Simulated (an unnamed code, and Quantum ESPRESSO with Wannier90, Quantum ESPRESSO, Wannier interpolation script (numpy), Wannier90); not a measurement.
# Do two codes agree on the Hall response of Fe4N?

Aim: run one cell of Fe4N through two programs and see how far the Hall conductivities agree.

Calculated with the unnamed code, and Quantum ESPRESSO with Wannier90; PBE, plane waves, spinors with spin–orbit coupling; Wannier interpolation.

### Step 1. Starting point

The structure is cubic, space group Pm-3m (No. 221). Conventional cell: a = 3.674 Å, b = 3.674 Å, c = 3.674 Å, α = 90.00°, β = 90.00°, γ = 90.00°. Nearest to Fe lie 2 N at 1.84 Å. Fe has 12 Fe at 2.60 Å nearest. Nearest to N lie 6 Fe at 1.84 Å. Farther neighbours and most contacts between anions are not listed.

Structure file:

```cif
data_structure
_symmetry_space_group_name_H-M 'P 1'
_symmetry_Int_Tables_number 1
_cell_length_a 3.6737
_cell_length_b 3.6737
_cell_length_c 3.6737
_cell_angle_alpha 90.000
_cell_angle_beta 90.000
_cell_angle_gamma 90.000
_cell_volume 49.58
loop_
_atom_site_label
_atom_site_type_symbol
_atom_site_fract_x
_atom_site_fract_y
_atom_site_fract_z
_atom_site_occupancy
Fe1 Fe 0.00000 0.50000 0.50000 1
Fe2 Fe 0.50000 0.50000 0.00000 1
Fe3 Fe 0.50000 0.00000 0.50000 1
Fe4 Fe 0.00000 0.00000 0.00000 1
N5 N 0.50000 0.50000 0.50000 1
```

The cell is taken from the Materials Project. The cell comes from a database of computed structures and need not be a phase that has been made.

### Step 2. The state with spin–orbit coupling, the unnamed code

Without spin–orbit coupling the anomalous Hall conductivity of a collinear magnet vanishes, so the run uses two-component states. It also sets the energy scale for the windows of the Wannier step. With the coupling on, the direction of the moments lowers the symmetry and decides which components may be finite. A path through the zone is solved too, as a test for the model.

Starting order: parallel moments, majority spin along (0.58, 0.58, 0.58).

The input, input.yaml:

```yaml
crystal:
  lattice:
    - [3.673673, 0.0, 0.0]
    - [0.0, 3.673673, 0.0]
    - [0.0, 0.0, 3.673673]
  atoms:
    - { symbol: Fe, position: [0.0, 0.5, 0.5], spin: 2.8, spin_axis: [0.57735027, 0.57735027, 0.57735027] }
    - { symbol: Fe, position: [0.5, 0.5, 0.0], spin: 2.8, spin_axis: [0.57735027, 0.57735027, 0.57735027] }
    - { symbol: Fe, position: [0.5, 0.0, 0.5], spin: 2.8, spin_axis: [0.57735027, 0.57735027, 0.57735027] }
    - { symbol: Fe, position: [0.0, 0.0, 0.0], spin: 2.8, spin_axis: [0.57735027, 0.57735027, 0.57735027] }
    - { symbol: "N", position: [0.5, 0.5, 0.5] }
kpoints:
  mp_grid: { grid: [6, 6, 6] }
  band_path:
    path:
      - [0.0, 0.0, 0.0]
      - [0.0, 0.5, 0.0]
      - [0.5, 0.5, 0.0]
      - [0.0, 0.0, 0.0]
      - [0.5, 0.5, 0.5]
      - [0.0, 0.5, 0.0]
    npoints: 15
scf:
  occupations: { method: fermi_dirac, width: 0.05 }
  n_extra_bands: 45
  max_iter: 120
  lower_state_search: "off"
hamiltonian:
  xc: pbe
  pseudopotentials: { kind: nc_fr }
magnetization:
  noncollinear: true
  spin_orbit: true
basis:
  ecutwfc: 980.0
output:
  write_bands: true
  eigenvalues: true
checkpoint:
  write: ck
```

The run is started by

```console
dft run input.yaml --threads 4 --pin off --max-ram 16384MiB --backend cpu --events-out ev --progress --plain --runs-dir out
```

Numbers of over 12 decimals in the logs are rounded to 6 here.

The log of the run:

```text
Warning: basis.ecutwfc = 980 eV is below the records' recommended 1224.512381 eV, and the density's cutoff is lower with it unless basis.ecutrho_ratio is high enough to keep the records' density cutoff: compare with a run at a higher cutoff
scf.n_extra_bands = 45 over 69 filled bands (N_el = 69.0): the run solves 114 bands
Engine: dft, aarch64-unknown-linux-gnu
Pseudopotentials: kind: nc_fr
[...]
k-point 0: bands = [... 65 lower, 18.4834, 18.5377, 18.5660, 18.5881, 19.2774, 19.2775, 20.9090, 20.9141, ... 41 higher]
  k-point 1: bands = [... 65 lower, 18.3779, 18.4656, 18.6809, 18.7105, 19.2917, 19.3786, 20.7315, 20.7484, ... 41 higher]
  k-point 2: bands = [... 65 lower, 18.3898, 18.4588, 18.9998, 19.0306, 19.0870, 19.2834, 19.9141, 19.9429, ... 41 higher]
  k-point 31: bands = [... 65 lower, 18.3740, 18.3758, 18.4715, 18.4977, 18.5139, 18.8557, 18.8559, 20.6109, ... 41 higher]
[key lines of the parts left out:]
SCF converged after 15 iterations
Magnetization: |M| = 9.2903 μB,  M = (+5.3637, +5.3637, +5.3637) μB
Free energy (F): -13922.382389 eV
Fermi energy:    19.103847 eV
```

Run time: 2.1 min. Hardware: 4 threads of Arm Neoverse V1, shared host; peak memory 1.9 GiB; 8.2 min of CPU time.

Read from the output:

```
Fermi energy  : 19.10 eV
magnetization : 9.290 μB
```

The run ends ferromagnetic, in the typed pattern.

The cutoff lies under the one recommended for these potentials, to save time; total energies need not be converged at it.

### Step 3. Wannier functions

The dense sums are done on a tight-binding model made from this coarse mesh. The frozen window covers the Fermi energy, where the model has to be best; the outer window reaches high to give the trial orbitals states to project on.

Trial orbitals: Fe 4s, Fe 4p, Fe 3d, N 2s and N 2p (80 spinor functions). The windows are counted from the Fermi energy of the run before: outer to 48.0 eV above it, frozen to 3.0 eV.

input.yaml, the sections that differ from step 2:

```yaml
kpoints:
  mp_grid: { grid: [6, 6, 6] }
checkpoint:
  read: ck
  post_process_only: true
output:
  wannier:
    kmesh: [4, 4, 4]
    projections:
      - { species: Fe, l: s, shell: 4 }
      - { species: Fe, l: p, shell: 4 }
      - { species: Fe, l: d, shell: 3 }
      - { species: "N", l: s, shell: 2 }
      - { species: "N", l: p, shell: 2 }
    seedname: w
    disentanglement:
      window: [0.55, 67.1]
      frozen_window: [0.55, 22.1]
      conv_tol: 1.0e-07
      mix: 1.0
    minimise: true
    stability_check: false
    conv_tol: 1.0e-05
    max_iter: 1500
    write_tb: true
    ahc: { kmesh: [12, 12, 12], sigma_tolerance_s_per_cm: 25.0 }
# crystal, scf, hamiltonian, magnetization, basis: as in step 2
```

The log of the run:

```text
[...]
Fe: the file doesn't list 4p, so it is added from the neutral free atom
[...]
Crystal: 5 atoms, lattice volume = 49.579 Å³
Basis set: ecut = 980 eV, 3407 PW (Γ)
Bands: 114, of which v1, the nominal top of the filled ones, is band 69 counted from 1 (68 counted from 0)
Symmetry: 6 space group operations + 6 with time reversal
[...]
k-points: 32 of 216 (time reversal used)
[...]
k-point 1: bands = [... 65 lower, 18.3779, 18.4656, 18.6809, 18.7105, 19.2917, 19.3786, 20.7315, 20.7484, ... 41 higher]
  k-point 2: bands = [... 65 lower, 18.3898, 18.4588, 18.9998, 19.0306, 19.0870, 19.2834, 19.9141, 19.9429, ... 41 higher]
  k-point 31: bands = [... 65 lower, 18.3740, 18.3758, 18.4715, 18.4977, 18.5139, 18.8557, 18.8559, 20.6109, ... 41 higher]
Wannier search: line search 1 of at most 1500: gauge-dependent spread (as the search counts it) 31.3825540 Å², largest recent change 8.2e0 Å² against conv_tol 1.0e-5 Å², 0 stops escaped
[key lines of the parts left out:]
Magnetization: |M| = 9.2903 μB,  M = (+5.3637, +5.3637, +5.3637) μB
Free energy (F): -13922.382389 eV
Fermi energy:    19.103847 eV
```

Elapsed: 14 min, on 4 threads; peak memory 1.8 GiB; 55 min of CPU time.

Numbers from this step:

- gauge-invariant spread: 42.97 Å²
- total spread: 70.00 Å²
- line searches of the spread: 50
- subspace iterations: 65

The run warns that some states missed the solver's threshold; the test on the path below shows whether that reached the model.

### Step 4. Sums over the zone

Now the model is summed over the zone. Several meshes show the convergence; the finer ones use the symmetry of the state to skip equivalent points.

A script picks the subspace from the projections, lowers the spread by a short descent, and takes spin and orbital operators from the orthonormalised projections. Pairs of states closer than 0.02 eV are damped in the spin and orbital sums (the key broadening serves the optics alone). Meshes are rounded to multiples of the Wannier mesh, and the results are averaged over the point group, which imposes its zeros and equalities. The tops of the windows are set anew from the energies on the Wannier mesh. The key l_leaves_out drops the listed p shells from the orbital operator. Vectors are given as (σ_yz, σ_zx, σ_xy). The axis is that of the majority spin, which the programs print as a positive magnetization (up less down electrons); the magnetic moment of electrons points against their spin, so papers that count along it give the other sign.

The input, berry.in:

```
seed = w
model = projections
fermi_energy = 19.10385
temperature = 300
threads = 4
electrons = 37
moments = 1.202 1.201 1.201  1.201 1.201 1.202  1.201 1.202 1.201  1.633 1.633 1.633  0.494 0.494 0.494
meshes = 16 16 16  40 40 40  56 56 56
reduce_mesh = true
outer_window = 0.55 66.88
frozen_window = 0.55 22.10
subspace_iterations = 15
spread_steps = 150
start = atomic
l_leaves_out = 5 6 7 8  # p shells of the metals
broadening = 0.05
plane = -0.0 -0.5 -0.5  0 1 0  0 0 1
plane_points = 61
node_window = 0.2
node_mesh = 10
tight_binding_limit = true
bands_file = bands.tsv
path = 0 0 0  0 0.5 0  0.5 0.5 0  0 0 0  0.5 0.5 0.5  0 0.5 0
check_window = 1.5
```

The run is started by

```console
python berry.py berry.in
```

The log of the run:

```text
Wannier interpolation of Berry-phase quantities

 bands 178, functions 80, k-points 64 (4 4 4), neighbours 6
 states in the outer window: 139 to 145; frozen: 48 to 51
 subspace: Omega_I = 43.2819 A^2 after 15 iterations; least singular value of the projections 6.94e-02; spread descent 44 steps; share on the trial orbitals 0.9899
 total spread 70.9608 A^2
   n      centre (A)                     spread (A^2)
   1    0.0000    1.8368    1.8368     1.3811
   2    0.0000    1.8368    1.8368     1.3968
   3    1.8368    1.8368    0.0000     1.3620
   4    1.8368    1.8368    0.0000     1.3748
   5    1.8368    0.0000    1.8368     1.3811
   6    1.8368    0.0000    1.8368     1.3968
[...]
sums are averaged over 12 operations of the point group (6 with time reversal)
 Fermi level of the model for 37 electrons at 300 K: 19.1171 eV (+13 meV from the typed one)

 bands on the path within 1.5 eV of the Fermi level: miss against the run's own, r.m.s. 4.7 meV, largest 54 meV (2377 levels)
 model ready after 70 s

 anomalous Hall conductivity at the Fermi level (S/cm)
   mesh            T = 0: yz          zx          xy    |  T: yz          zx          xy       seconds   points summed
   16   16   16       -996.5      -996.5      -996.5  |     -1010.0     -1010.0     -1010.0      21.6      4096
   40   40   40      -1348.9     -1348.9     -1348.9  |     -1281.7     -1281.7     -1281.7      38.9      7424
   56   56   56      -1089.7     -1089.7     -1089.7  |     -1050.4     -1050.4     -1050.4      96.1     18432
 mesh 16 16 16: spin Hall z:xy x:yz y:zx    -100.5    -100.5    -100.5; orbital    2363.0    2363.0    2363.0; Nernst  -3.622  -3.622  -3.622
 mesh 40 40 40: spin Hall z:xy x:yz y:zx     -78.3     -78.3     -78.3; orbital    2375.7    2375.7    2375.7; Nernst   0.084   0.084   0.084
 mesh 56 56 56: spin Hall z:xy x:yz y:zx     -76.3     -76.3     -76.3; orbital    2353.1    2353.1    2353.1; Nernst  -2.124  -2.124  -2.124
 without the off-diagonal position elements, mesh 40 40 40, at T:     -1281.7     -1281.7     -1281.7
 largest part removed by the averaging on the shifted mesh 16 16 16 (noise of model and mesh): ahc 78, shc 71, ohc 211

 at the Fermi level, T = 300 K: states below 36.999, density of states 6.840 /eV a cell
 anomalous Nernst conductivity yz zx xy (A/(m K)):    -2.124    -2.124    -2.124
 plasma energies xx yy zz (eV):    4.153    4.153    4.153
 spin moment of the model (muB):    5.402    5.402    5.402
 orbital moment about the atoms (muB):   0.1540   0.1540   0.1540
 spin Hall conductivity ((hbar/e) S/cm); rows current, columns field
   x         0.0       58.0      -58.0
           -62.6       27.4      -76.3
            62.6       76.3      -27.4
   y       -27.4       62.6       76.3
           -58.0        0.0       58.0
           -76.3      -62.6       27.4
   z        27.4      -76.3      -62.6
            76.3      -27.4       62.6
            58.0      -58.0        0.0
 orbital (atom-centred) Hall conductivity ((hbar/e) S/cm); rows current, columns field
   x         0.0       16.2      -16.2
             3.5       12.8     2353.1
            -3.5    -2353.1      -12.8
   y       -12.8       -3.5    -2353.1
           -16.2        0.0       16.2
          2353.1        3.5       12.8
   z        12.8     2353.1        3.5
         -2353.1      -12.8       -3.5
            16.2      -16.2        0.0
[...]
curvature map on 61 x 61 points: largest |Omega| x y z (A^2)      476.6     4203.6     4202.4

 touching points of neighbouring bands within 0.2 eV: 40 found (38 s; the search isn't exhaustive)
    k (fractional)              lower band  E-EF (eV)  Chern number
   0.0059   0.0059   0.0059       38       0.161 line or unresolved
  -0.2883  -0.2883   0.4151       38       0.009 line or unresolved
   0.4154  -0.2886  -0.2885       38       0.008 line or unresolved
  -0.2886   0.4154  -0.2885       38       0.008 line or unresolved
  -0.1863  -0.1863  -0.1849       37       0.056 line or unresolved
   0.2117   0.2117  -0.1996       36       0.063 line or unresolved
  -0.1996   0.2118   0.2117       36       0.063 line or unresolved
   0.2118  -0.1996   0.2117       36       0.063 line or unresolved
   0.2196   0.2196   0.2196       36       0.066 line or unresolved
  -0.1847  -0.1847   0.2134       37       0.075 line or unresolved
   0.2134  -0.1847  -0.1847       37       0.075 line or unresolved
  -0.1847   0.2134  -0.1847       37       0.075 line or unresolved
   0.1881  -0.3485  -0.0931       38       0.074 line or unresolved
  -0.3485   0.1881  -0.0931       38       0.074 line or unresolved
  -0.3485  -0.0930   0.1881       38       0.074 line or unresolved
  -0.0930  -0.3485   0.1881       38       0.074 line or unresolved
  -0.0930   0.1881  -0.3485       38       0.074 line or unresolved
   0.1881  -0.0930  -0.3485       38       0.074 line or unresolved
   0.0856  -0.1462  -0.1463       38       0.182 line or unresolved
  -0.1462   0.0856  -0.1463       38       0.182 line or unresolved
  -0.1463  -0.1463   0.0856       38       0.182 line or unresolved
  -0.2680  -0.2680   0.1070       37       0.048 line or unresolved
   0.1070  -0.2680  -0.2680       37       0.048 line or unresolved
  -0.2680   0.1070  -0.2680       37       0.048 line or unresolved
   0.3170   0.3170   0.3170       37      -0.015       +1
   0.0030   0.4048   0.2967       36      -0.084 line or unresolved
   0.4048   0.0030   0.2967       36      -0.084 line or unresolved
   0.4048   0.2967   0.0030       36      -0.084 line or unresolved
   0.2967   0.4048   0.0030       36      -0.084 line or unresolved
   0.0030   0.2968   0.4046       36      -0.084 line or unresolved
   0.2968   0.0030   0.4046       36      -0.084 line or unresolved
  -0.4976   0.1373  -0.4775       37       0.000 line or unresolved
   0.1373  -0.4976  -0.4775       37       0.000 line or unresolved
  -0.4775   0.1373  -0.4976       37       0.000 line or unresolved
   0.1373  -0.4775  -0.4976       37       0.000 line or unresolved
  -0.4775  -0.4976   0.1373       37       0.000 line or unresolved
  -0.4976  -0.4775   0.1373       37       0.000 line or unresolved
  -0.3124  -0.3124  -0.4570       37      -0.145 line or unresolved
  -0.3124  -0.4570  -0.3124       37      -0.145 line or unresolved
  -0.4570  -0.3124  -0.3124       37      -0.145 line or unresolved

 done after 318 s
```

Wall time 5.3 min (4 threads); peak memory 1 GiB; 15 min of CPU time.

The model follows the run's bands within 1.5 eV of the Fermi energy to 4.7 meV r.m.s. and 54 meV at worst, inside the 50 and 400 meV that were set as limits.

On the meshes from coarse to fine the Hall conductivity along the spin axis at 300 K reads -1749, -2220 and -1819 S/cm. The last step changes it by about 22 %, so the sum is not converged.

T = 300 K, mesh [56, 56, 56]. The anomalous Hall conductivity, yz = zx = xy by shift of the Fermi energy, zero at the neutral filling:

| shift of the Fermi energy (eV) | anomalous Hall conductivity, yz = zx = xy (S/cm) |
| --- | --- |
| -1.50 | -231 |
| -1.35 | -572 |
| -1.20 | -102 |
| -1.05 | -21.8 |
| -0.95 | -265 |
| -0.80 | -173 |
| -0.65 | -456 |
| -0.50 | -47.2 |
| -0.35 | -197 |
| -0.20 | -694 |
| -0.05 | -1170 |
| 0.00 | -1050 |
| 0.05 | -887 |
| 0.20 | -524 |
| 0.35 | -509 |
| 0.50 | -629 |
| 0.65 | -604 |
| 0.80 | -332 |
| 0.95 | -341 |
| 1.05 | -251 |
| 1.20 | -32.5 |
| 1.35 | -412 |
| 1.50 | -36.9 |

### Step 5. Self-consistent run, Quantum ESPRESSO

The second program starts from the same cell and the same pattern of moments (typed as fractions of the valence charge, somewhat larger).

Starting order: parallel moments, majority spin along (0.58, 0.58, 0.58).

The input, scf.in:

```
&control
  calculation = 'scf', prefix = 'w', outdir = './tmp', pseudo_dir = './pseudo'
/
&system
  ibrav = 0, nat = 5, ntyp = 2
  ecutwfc = 77
  occupations = 'smearing', smearing = 'fd', degauss = 0.003675
  nbnd = 115
  noncolin = .true., lspinorb = .true.
  starting_magnetization(1) = 0.262, angle1(1) = 54.7356, angle2(1) = 45.0000
/
&electrons
  conv_thr = 1e-09, mixing_beta = 0.4, mixing_mode = 'plain', electron_maxstep = 100
/
CELL_PARAMETERS angstrom
 3.67367300 0.00000000 0.00000000
 0.00000000 3.67367300 0.00000000
 0.00000000 0.00000000 3.67367300
ATOMIC_SPECIES
 Fe 1.0 Fe.upf
 N 1.0 N.upf
ATOMIC_POSITIONS crystal
 Fe 0.00000000 0.50000000 0.50000000
 Fe 0.50000000 0.50000000 0.00000000
 Fe 0.50000000 0.00000000 0.50000000
 Fe 0.00000000 0.00000000 0.00000000
 N 0.50000000 0.50000000 0.50000000
K_POINTS automatic
 6 6 6 0 0 0
```

The run is started by

```console
OMP_NUM_THREADS=1 mpirun -n 4 pw.x -nk 4 -in scf.in > scf.out
```

The log of the run:

```text
[excerpt: banner, timings and solver notes left out]
Program PWSCF v.7.5 starts
     bravais-lattice index     =            0
     lattice parameter (alat)  =       6.9422  a.u.
     unit-cell volume          =     334.5785 (a.u.)^3
     number of atoms/cell      =            5
     number of atomic types    =            2
     number of electrons       =        69.00
     number of Kohn-Sham states=          115
[...]
Called by *egterg:
     Called by h_psi:
     General routines
     Parallel routines
=------------------------------------------------------------------------------=
   JOB DONE.
=------------------------------------------------------------------------------=
=------------------------------------------------------------------------------=
   JOB DONE.
=------------------------------------------------------------------------------=
[key lines of the parts left out:]
total magnetization       =     5.37     5.37     5.37 Bohr mag/cell
!    total energy              =   -1023.31088684 Ry
the Fermi energy is    19.1060 ev
convergence has been achieved in  15 iterations
```

Numbers from this step:

* Fermi energy: 19.11 eV
* magnetization: 5.37, 5.37, 5.37 μB
* absolute magnetization: 9.68 μB

The run ends ferromagnetic, in the typed pattern.

### Step 6. States on the Wannier mesh

This interface needs every point of a uniform mesh, without symmetry, and many empty states for the outer window.

The input, nscf.in:

```
&control
  calculation = 'nscf', prefix = 'w', outdir = './tmp', pseudo_dir = './pseudo', verbosity = 'low'
/
&system
  ibrav = 0, nat = 5, ntyp = 2
  ecutwfc = 77
  occupations = 'smearing', smearing = 'fd', degauss = 0.003675
  nbnd = 194
  noncolin = .true., lspinorb = .true.
  starting_magnetization(1) = 0.262, angle1(1) = 54.7356, angle2(1) = 45.0000
  nosym = .true., noinv = .true.
/
&electrons
  conv_thr = 1e-09, mixing_beta = 0.4, mixing_mode = 'plain', electron_maxstep = 100, diago_full_acc = .true.
/
CELL_PARAMETERS angstrom
 3.67367300 0.00000000 0.00000000
 0.00000000 3.67367300 0.00000000
 0.00000000 0.00000000 3.67367300
ATOMIC_SPECIES
 Fe 1.0 Fe.upf
 N 1.0 N.upf
ATOMIC_POSITIONS crystal
 Fe 0.00000000 0.50000000 0.50000000
 Fe 0.50000000 0.50000000 0.00000000
 Fe 0.50000000 0.00000000 0.50000000
 Fe 0.00000000 0.00000000 0.00000000
 N 0.50000000 0.50000000 0.50000000
K_POINTS crystal
64
 0.0000000000 0.0000000000 0.0000000000 0.01562500
 0.0000000000 0.0000000000 0.2500000000 0.01562500
 0.0000000000 0.0000000000 0.5000000000 0.01562500
 ... (the rest of the uniform mesh)
```

The run is started by

```console
OMP_NUM_THREADS=1 mpirun -n 4 pw.x -nk 4 -in nscf.in > nscf.out
```

The log of the run:

```text
[excerpt: banner, timings and solver notes left out]
[banner, memory and clock lines left out]
     bravais-lattice index     =            0
     lattice parameter (alat)  =       6.9422  a.u.
     unit-cell volume          =     334.5785 (a.u.)^3
     number of atoms/cell      =            5
     number of atomic types    =            2
     number of electrons       =        69.00
     number of Kohn-Sham states=          194
     kinetic-energy cutoff     =      77.0000  Ry
     charge density cutoff     =     308.0000  Ry
[...]
61.5414  62.0676  63.6246  63.6758  64.1194  64.1730  64.8477  65.3802
    65.5146  65.6616  65.7342  65.8983  66.3775  66.3968  66.4219  66.4449
    66.8445  66.8889  69.4363  69.7865  69.9673  69.9811  70.4103  70.4215
    71.0720  71.0986  71.4258  71.5487  71.9075  71.9242  71.9288  72.4324
    72.8648  72.8733
     the Fermi energy is    19.0966 ev
     (compare with:    19.1060 eV, computed in scf)
     XML data file, pseudopotentials, collected wavefunctions
```

(Part 1 of 2 ends here.)

[Logs and program files are shortened in this print: banners, set-up blocks, solver, clock and traceback lines can be left out without a mark of their own.]

[Logs are printed without paths, hosts, clocks, repeated set-up lines and the standing remarks that a program may print on its own settings, such as how far it seeks lower states.]

[Hosts, paths, dates, database ids (printed as entryN), source tags and the programs' standing remarks are cut or masked in the printed files.]

[Where a cell is said to come from a database of computed structures, the database is the Materials Project.]

[Lattice constants of own cells that a recipe calls measured were typed without a cited source.]
